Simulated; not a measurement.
# Be_Al in Al2O3 (R-3c), charge +1, part 2 of 2

Aim: the structure, spin and electronic states of Be_Al in Al2O3 (R-3c) with charge +1. The model is a cell of 80 host atoms with 1 Al taken out and 1 Be put in.

Plane-wave PAW DFT, PBEsol; relaxation and single points of a defect supercell at fixed charge in a uniform background.

So far: Starting point; Geometry, PBEsol.

## Step 3: Single point

Level of this step: plane-wave PAW DFT, PBEsol; single point of a charged defect supercell on the structure relaxed with PBEsol; PAW set soft_1.

Defect states can disperse in a cell of this size, so the energy is taken again at a 2×2×2 shifted mesh, on the relaxed structure. This run also reports how far each state near the gap is spread, and the spin density at the nuclei.

The sampling is now a 2×2×2 shifted mesh.

File qp1_M2.point/input.yaml:

```yaml
crystal:
  checkpoint: "../qp1_M2.relax.run"
  host: checkpoint
total_charge: 1
basis:
  ecutwfc: 420
  xc_grid: 2
hamiltonian:
  xc: pbesol
  pseudopotentials: { kind: paw, paw: { folder: soft_1 }, xc_functional: pbe }
kpoints:
  mp_grid: { grid: [2, 2, 2], shift: [0.5, 0.5, 0.5] }
magnetization:
  spin_polarized: true
  initial_magnetization: 2
  spin_locking: { lock_magnetization: hard }
scf:
  occupations: { method: fermi_dirac, width: 0.01 }
  max_iter: 100
output:
  forces: true
  eigenvalues: true
  charged_corrections:
    epsilon: [3.29, 3.29, 3.26]
    static_epsilon: [9.66, 9.66, 11.75]
    defect_position: [0.426023, 0.426023, 0.426023]
  eigenstates: { localisation: true }
  populations: true
  efg: {}
  band_densities: [{ bands: [v1, v1] }, { bands: [c1, c1] }]
  write_density: true
  write_potential: true
  volumetric_format: npy
  elf: true
checkpoint:
  read: "../qp1_M2.relax.run"
  write: "../qp1_M2.point.run"
  compress: false
  write_wavefunctions: false
  write_every: 100000
```

Command:

```console
$ dft run input.yaml --threads 4 --pin off --max-ram 7536MiB --backend cpu --events-out ev --progress --plain --runs-dir out
```

Numbers of over 12 decimals in the logs are rounded to 6 here.

Log:

```text
[...]
crystal.checkpoint: the structure is that of <dir>, a `relax` run, at its step 8: its result, under pbesol at a charge of 1 e; 80 atoms read, 0 with a starting moment; crystal.structure_sha256 for this input is
[...]
Crystal: 80 atoms, lattice volume = 684.717 Å³
Basis set: ecut = 420 eV, 13355 PW (Γ), exchange–correlation on 144×144×144 points (8 copies of the dense FFT grid, shifted against one another)
Bands: 272, of which v1, the nominal top of the filled ones, is band 191 counted from 1 (190 counted from 0)
Symmetry: 1 space group operations
[...]
k-points: 4 of 8 (time reversal used)
[...]
Stability of the state it starts from, as read at its close in the collinear treatment: not read negative (Ritz values of 1 − χ₀K, real part plus size of imaginary part, from 1.0 to 1.2, by its mixing steps under no symmetry); [...]
Starting moments: Σ|m| = 2 μB on 80 of 80 sites; this step starts from the density that it was given
[...]
iter 1 solved again at ethr=5.57e-6 eV; its pass at ethr=3.10e-3 eV (dr2=2.13e-2 eV) is discarded
[...]
SCF iter  12: F=-43400.315141 eV  HF=-43400.315141 eV  |F-HF|=1.38e-9  |Δ(HF+E_count)|=   1.93e-9  Δρ=4.18e-7 (↑2.40e-7 ↓4.18e-7)  dr2=2.34e-9  dr2_m=1.85e-10  M=2.000 μB ∫|m|=2.144 μB  ethr=1.11e-11  ⟨swp⟩=6.2  Hψ=9257  notcnv=0
SCF 1 converged in 12 iterations: F = -43400.315141 eV  dr2 = 2.34e-9
[...]
SCF converged after 12 iterations
[...]
Magnetization: 2.0000 μB (192.0000 up, 190.0000 down)
Absolute magnetization: 2.1451 μB (∫|ρ↑−ρ↓|, with the PAW one-centre terms)
[...]
Per-site moments (μB) at R_I (Å): [(-0.0028743, 0.780045), (-0.000668541, 0.658283), (-0.000181415, 0.768955), [... 77 left out ...]
Free energy (F): -43400.315141 eV
[...]
Internal energy: -43400.314864 eV  (E = F + TS)
E sigma→0 (E₀):  -43400.315002 eV
Entropy (-TS):   -0.000276 eV (-0.003 meV/atom)
Fermi energy:    7.452365 (↑ 10.507714, ↓ 7.452365) eV
[...]
--- Forces (eV/Å), atoms counted from 1 ---
  atom   1  Al     0.00522587    -0.00483775     0.08157861
  atom   2  Be    -0.00148667    -0.00490439    -0.02324410
  [... 15 atoms left out ...]
  atom  18  O     -0.00246085    -0.02464942    -0.03090613
  [... 1 atom left out ...]
  atom  20  O      0.01839871     0.01483627     0.01745232
  [... 4 atoms left out ...]
  atom  25  O     -0.02430357     0.01780870    -0.03385061
  atom  26  O      0.00089182    -0.02468795     0.01756059
  [... 6 atoms left out ...]
  atom  33  Al    -0.02359492    -0.03255158    -0.07445529
  [... 13 atoms left out ...]
  atom  47  O      0.02313054     0.00949901    -0.03114935
  [... 1 atom left out ...]
  atom  49  O     -0.01963934     0.01153100     0.01921326
  [... 13 atoms left out ...]
  atom  63  Al    -0.00838689     0.03706192    -0.07741897
  [... 17 atoms left out ...]
  max |Σ_I F_I| component: 1.24e-5 eV/Å
--- PAW observables at the nuclei: V_zz in 10²¹ V/m², potentials from the cell's mean, atoms counted from 1 ---
  atom   1  Al V_zz =    +0.511642   η = 0.0122   by run symmetry: allowed
            electrostatic potential = -1231.433346 V   contact ρ = 10081.421092 e/Å³   contact ρ_s (e/Å³): all electrons -0.135377, valence -0.137498
  atom   2  Be V_zz =    +1.236143   η = 0.0009   by run symmetry: allowed
[...]
atom  18  O  V_zz =    +5.651078   η = 0.5228   by run symmetry: allowed
[...]
atom  20  O  V_zz =    -2.574211   η = 0.2922   by run symmetry: allowed
[...]
atom  25  O  V_zz =    +5.520294   η = 0.5357   by run symmetry: allowed
[...]
atom  26  O  V_zz =    -2.580327   η = 0.2902   by run symmetry: allowed
[...]
atom  33  Al V_zz =    +0.431525   η = 0.7293   by run symmetry: allowed
[...]
atom  47  O  V_zz =    +5.595317   η = 0.5337   by run symmetry: allowed
[...]
atom  49  O  V_zz =    -2.579681   η = 0.2915   by run symmetry: allowed
[...]
atom  63  Al V_zz =    +0.430239   η = 0.7421   by run symmetry: allowed
[...]
F Makov-Payne    = n/a  (the rows are of the electrons' constant alone; dft place-levels tells what screens the charge)
[...]
--- Band table (eV; the first three rows and the last of 8) ---
[...]
[... further k-points left out ...]
--- Löwdin populations: 80 sites ---
  site symbol       q [e]    m [muB]
     0     Al      1.7519    -0.0175
     1     Be      0.3669    -0.0018
  [... 15 atoms left out ...]
    17      O      6.6327     0.3814
  [... 1 atom left out ...]
    19      O      6.8929     0.0269
  [... 4 atoms left out ...]
    24      O      6.6353     0.3764
    25      O      6.8931     0.0265
  [... 6 atoms left out ...]
    32     Al      1.7521    -0.0083
  [... 13 atoms left out ...]
    46      O      6.6342     0.3785
  [... 1 atom left out ...]
    48      O      6.8929     0.0270
  [... 13 atoms left out ...]
    62     Al      1.7521    -0.0083
  [... 17 atoms left out ...]
  spilling = 0.008081 (of n_electrons = 382.000000)
--- Band densities, each state counted as filled ---
  window                                       electrons  max residual (eV)  cut levels
  bands: [v1, v1]                    1.000000 + 1.000000             6.1e-6           1
  bands: [c1, c1]                    1.000000 + 1.000000             8.7e-5           1
```

The job ended after 3 min (4 threads of Arm Neoverse V1, shared host; peak memory 4 GiB).

Under PBEsol at a 2×2×2 shifted mesh the largest force component on this structure is 0.10 eV/Å, so it isn't at rest in these settings.

From eigenstates.tsv, first k-point; energies on the run's zero. The participation number counts the atoms that a state is spread over, of 80; bands count from 0.

```
spin  band  energy (eV)  occupation  participation  largest share on  share
down   184        7.111        1.00           36.1               O46   0.05
down   185        7.140        1.00           31.7               O45   0.07
down   186        7.141        1.00           43.9               O75   0.03
down   187        7.262        1.00           45.8                O9   0.04
down   188        7.264        1.00           44.6               O55   0.04
down   189        7.374        1.00           12.4               O25   0.15
down   190        7.538        0.00           10.6               O25   0.17
down   191        7.566        0.00           10.2               O47   0.17
down   192       13.755        0.00           79.4               O38   0.01
down   193       15.227        0.00           77.1               Be2   0.03
down   194       15.658        0.00            6.3               Be2   0.38
  up   186        7.088        1.00           37.1                O5   0.05
  up   187        7.094        1.00           40.1               O48   0.04
  up   188        7.116        1.00           42.8               O60   0.03
  up   189        7.120        1.00           37.9               O17   0.06
  up   190        7.277        1.00           48.2               O30   0.03
  up   191        7.278        1.00           47.3               O48   0.04
  up   192       13.730        0.00           79.5               O38   0.01
  up   193       15.197        0.00           77.3               Be2   0.03
  up   194       15.628        0.00            6.1               Be2   0.39
  up   195       16.282        0.00           68.9              Al13   0.02
  up   196       16.418        0.00           63.7              Al71   0.03
```

Under PBEsol at the first k-point of a 2×2×2 shifted mesh, the highest filled state is spin down, spread over 12 of 80 atoms, and the lowest empty one, 0.16 eV above it, is spin down, spread over 11 of 80 atoms.

Valence electrons by atom (Löwdin), nearest atoms first, with the excess over far atoms of the same element, which can also hold differences between inequivalent host sites (the log counts sites from 0):

```
atom  distance from the centre (Å)  electrons  excess
 Be2                          0.75      0.367       -
 O20                          1.81      6.893   0.136
 O26                          1.81      6.893   0.136
 O49                          1.81      6.893   0.136
 O25                          2.13      6.635  -0.122
 O18                          2.13      6.633  -0.124
 O47                          2.13      6.634  -0.123
 Al1                          2.64      1.752   0.014
```

The largest moments in the atoms' spheres: O18 0.31, O47 0.31, O25 0.30, O40 0.11, O59 0.11, O66 0.11 μB.

Contact couplings A = (2/3) μ0 ge μB gN μN ρs / (2S h), for each element's most abundant magnetic isotope:

```
atom  isotope  distance from the centre (Å)  contact spin density (e/Å³)  A (MHz)
 Al1     27Al                          2.64                       -0.135    -11.7
Al14     27Al                          3.56                       -0.101     -8.8
Al44     27Al                          3.56                       -0.101     -8.7
Al24     27Al                          3.56                       -0.100     -8.7
 O18      17O                          2.13                        0.156     -7.0
 O47      17O                          2.13                        0.156     -7.0
 O25      17O                          2.13                        0.155     -7.0
Al53     27Al                          2.74                      -0.0695     -6.0
Al63     27Al                          2.74                      -0.0692     -6.0
Al33     27Al                          2.73                      -0.0688     -5.9
```

Spin density in the ac plane at fractional y = 0.426, through the centre, with atoms of Be and O and Al within 0.45 Å of it.

Ten even steps from '0' (0.00 e/Å³) to '9' (0.15 e/Å³), each cell a mean:
```
00000000000000000000000000000
00000000000000000000000000000
00000000000000000000000000000
00000000000000000000000000000
00000000000000000000000000000
00000000000000000000000000000
00000000000000000000000000000
00000000000000100000000000000
00000000110000000000000000000
00000000110000000000000000000
00000000000000000000000000000
00000000000000000000000000000
00000000000000000000000000000
00000000100000000000000000000
00000000110000000000000000000
00000000000000000000000000000
00000000000001100000000000000
00000000000003520000000000000
00000000000002762000000000000
00000000000002751000000000000
00000000000001594000000000000
00000000000000133100000000000
00000000000000000000000000000
00000000000000000000000000000
```
Columns run along a (10.3 Å), rows up along c (10.3 Å). Atoms in or near the plane, at fractional coordinates: Be at (0.45, 0.45), O at (0.03, 0.22), O at (0.28, 0.12), Al at (0.42, 0.93), O at (0.03, 0.72), O at (0.29, 0.62), Al at (0.93, 0.43), O at (0.53, 0.21), O at (0.78, 0.13), Al at (0.93, 0.93), O at (0.53, 0.72), O at (0.78, 0.62).

ELF in the ac plane at fractional y = 0.426, through the centre, with atoms of Be and O and Al within 0.45 Å of it. It is the smooth field of the valence electrons, not physical close to the nuclei.

Ten even steps from '0' (0.00) to '9' (0.84), each cell a mean:
```
22101454310000222002554210001
23311478641000133202687630000
02221269863100012211489752000
11110136862123111110147742132
52000012331257741000112321368
97300144311379985101454212589
89720379962279898512799841489
99961389997237999831799994159
89973269889612799951489898315
35652137999841146631148999510
00111002589951001110013699620
10001221026620121001211135411
22102564201100044102554210001
23211588620000035312687530000
02211379851000013321379742000
11110147851000001110147741232
52000012331134210000112321367
96200244311478862001454212589
89721589962389998303799841589
99951499996248999722799984269
89972279899414899941589897215
35652137999720367631158999510
00111002589840011210013699620
10001221135531100001211135411
```
Columns run along a (10.3 Å), rows up along c (10.3 Å). Atoms in or near the plane, at fractional coordinates: Be at (0.45, 0.45), O at (0.03, 0.22), O at (0.28, 0.12), Al at (0.42, 0.93), O at (0.03, 0.72), O at (0.29, 0.62), Al at (0.93, 0.43), O at (0.53, 0.21), O at (0.78, 0.13), Al at (0.93, 0.93), O at (0.53, 0.72), O at (0.78, 0.62).

Electrostatic potential energy in the ac plane at fractional y = 0.426, through the centre, with atoms of Be and O and Al within 0.45 Å of it. With pseudopotentials it is smooth inside the atoms' cores, unlike the true potential.

Values in eV, 13 rows by 16 columns, each cell a mean:
```
  6  13  13  11   9  -2   7   2   6  13  13  11   9  -2   7   2
 -3  10  11   7   4   5   0   2  -3  10  11   6   4   6   0   2
  4  10  11   5  -4   1   8   2   4  10  11   5  -5   1   8   2
-17   6  12  10  -2   2   8  -8 -17   6  12   9  -4   1   8  -8
 -4   2   8   9 -18 -14   9  11  -4   2   9   8 -19 -12  11  11
 13  12   9  10   8  -4   4   8  12  11  10  10   7  -3   8  12
 11  13  12  12  13  11  -6 -20   0  12  12  11   9  -3   0   1
  0  12  12   8   9  12   8  -9  -8   9  11   9   8   2   5   7
 -1  10  11   5  -1   7  12  11   9  11  11   5   0   6   3  -2
 -1  11  12   9  -1  -1   9   3   6  12  12   8  -1  -1   8  -4
-19   1  11   6 -15   0  10  -3 -21   3  10   6 -16  -1  10   1
 11   8   8  10  -8 -14  10  13   6   6   8  10  -7 -14  10  13
 13  13  11  11   9   0   0   8  13  13  12  11   9   0   0   8
```
Columns run along a (10.3 Å; values clipped at the 3rd and 97th percentile), rows up along c (10.3 Å). Atoms in or near the plane, at fractional coordinates: Be at (0.45, 0.45), O at (0.03, 0.22), O at (0.28, 0.12), Al at (0.42, 0.93), O at (0.03, 0.72), O at (0.29, 0.62), Al at (0.93, 0.43), O at (0.53, 0.21), O at (0.78, 0.13), Al at (0.93, 0.93), O at (0.53, 0.72), O at (0.78, 0.62).

From the caveats of place-levels on the PBEsol run of this state at a 2×2×2 shifted mesh, each cut to its opening words:

- charge +1 (2 μB): it parts from the run at its places by a charge that spreads by about 2 Å along one vector (1.4 Å or more is wide), by its potential at epsilon [3.29, 3.29, [...]
- charge +1 (2 μB): a band-filling correction moves a carrier to the host's band edge, which changes its energy by -0.003 eV
- charge +1 (2 μB): its displacements don't fall off away from the defect: farther atoms stand 0.018 Å off the host's places

## Step 4: What came out

| Quantity | Value |
| --- | --- |
| charge | +1 |
| total moment | 2.00 μB, locked in the input |
| energy gained in the first finished relaxation of this state as set up | 2.35 eV, from the randomly displaced start |
| largest displacement from the ideal sites | 0.74 Å |
| neighbours of Be2 | O 1.60, O 1.60, O 1.60, O 2.70, O 2.70, O 2.70 Å |
| move of Be2 off its site | 0.74 Å |
| highest filled state at the first k-point | spin down, spread over 12 of 80 atoms |
| lowest empty state at the first k-point | 0.16 eV above it, spin down, spread over 11 of 80 atoms |
| largest moment in an atom's sphere | 0.31 μB on O18; 2 others come within a tenth of that |
| largest contact hyperfine coupling | -11.7 MHz (27Al, Al1) |

At charge +1 the cell relaxes by 2.35 eV from its start (a figure that depends in part on that start) in its first finished relaxation; after the last one (PBEsol) atoms stand up to 0.74 Å from the ideal sites; at the first k-point the highest filled state is spread over 12 of 80 atoms and the lowest empty one lies 0.16 eV above it. place-levels (PBEsol) holds charge +1 at 2 μB (lowest) and 0 μB (0.15 eV over the lowest), and puts (+1/0) at 0.00 eV (with band filling) above the valence top, with a gap of 6.04 eV. The energy fell by 2.347 eV from the randomly displaced start; against the sites as typed, Be2 ends farthest off, by 0.74 Å, once the mean shift is taken out. Be2 ends 0.75 Å from where it was put, so the defect's name tells the start alone. Against a neutral run at the same places, place-levels reads the difference in charge as wide (2.04 Å where it is widest against the cell, wide from 1.36 Å); the carrier so read can be that of either run. Keep in mind: PBEsol makes the gap too small and tends to spread out bound carriers; force components of up to 0.10 eV/Å remain in a run at the final settings.

[Logs are printed without paths, hosts, clocks, repeated set-up lines and the standing remarks that a program may print on its own settings, such as how far it seeks lower states.]

[Hosts, paths, dates, database ids (printed as entryN), source tags and the programs' standing remarks are cut or masked in the printed files.]

[A defect's name tells the site on which it was built; relaxed atoms can leave that site.]

[For some hosts the program warned that the k-mesh of the response run may be too coarse for force constants and the static dielectric constant; such warnings are not shown here.]
